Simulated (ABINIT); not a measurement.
Two runs on LiTaO3 (R3c).

```xyz
10
Lattice="2.5770 1.4878 4.5943 -2.5770 1.4878 4.5943 0.0000 -2.9757 4.5943" Properties=species:S:1:pos:R:3 pbc="T T T"
Li    0.0000    0.0000    3.8703
Li    0.0000    0.0000   10.7618
Ta    0.0000    0.0000    0.0124
Ta    0.0000    0.0000    6.9039
O    -0.6299   -1.4430    5.5564
O     1.5647    0.1760    5.5564
O    -0.9348    1.2670    5.5564
O    -1.6422   -0.2208    7.8536
O     0.6299    1.5326    7.8536
O     1.0123   -1.3118    7.8536
```

The cell and positions come from the Crystallography Open Database and are kept as given unless a step says otherwise. Spin-orbit coupling is left out unless a run names it.

The first (ABINIT, G0W0 on PBE, norm-conserving files, 2×2×2 mesh, 94 bands, screening to 50.3 eV, Godby-Needs plasmon pole) moved the gap on the mesh from 3.95 eV to 5.92 eV.

What gap does the second give (ABINIT, G0W0 on PBE, norm-conserving files, 2×2×2 mesh, 130 bands, screening to 68.6 eV, Godby-Needs plasmon pole)?

5.69 eV, that is −0.23 eV from the first. More bands and a higher cutoff deepen the correlation part, unequally for the two edges.

The 2×2×2 mesh is coarse for this cell, which bears on the long-range parts of exchange and screening.

The many-body steps are scalar-relativistic: spin-orbit coupling is not in them.

Measured cost of this study's runs, whether or not they are used above (ABINIT, PBE, LiTaO3, 10 atoms, cutoff 36 Ha), on shared hosts:

| run | k-mesh | bands | screening cutoff | frequencies | hardware | wall time |
| --- | --- | --- | --- | --- | --- | --- |
| SCF | 6×6×6 | – | – | – | 8 MPI ranks of Arm Neoverse V2 | 84 s |
| states at fixed density | 2×2×2 | 569 | – | – | 4 MPI ranks × 2 threads of Arm Neoverse V2 | 3.6 min |
| screening | 2×2×2 | 94 | 1.9 Ha | plasmon pole | 8 MPI ranks of Arm Neoverse V2 | 14 s |
| G0W0 self-energy | 2×2×2 | 94 | 1.9 Ha | plasmon pole | 8 MPI ranks of Arm Neoverse V2 | 4.4 s |
| screening | 2×2×2 | 130 | 2.5 Ha | plasmon pole | 8 MPI ranks of Arm Neoverse V2 | 20 s |
| G0W0 self-energy | 2×2×2 | 130 | 2.5 Ha | plasmon pole | 8 MPI ranks of Arm Neoverse V2 | 5.4 s |

Each time is that of one step. Some steps read the files of earlier runs, which need not all be listed here.

[Paths, hosts, dates, memory and timing lines, banners, echoed tables and standing remarks are left out of the program output.]

[Logs are printed without paths, hosts, clocks, repeated set-up lines and the standing remarks that a program may print on its own settings, such as how far it seeks lower states.]

[Runs of the session that timed out or met a known fault of the program may be left out.]

[Hosts, paths, dates, database ids (printed as entryN), source tags and the programs' standing remarks are cut or masked in the printed files.]

[G0W0 gaps are taken among the corrected bands and points alone; a level outside them can change the order at an edge.]

[Where the unnamed code stands beside ABINIT at settings called matched, ABINIT's density can come from a denser mesh and the files from another edition; pairs whose starting gaps differed by over 0.03 eV were left out, so agreement reads better than it is.]
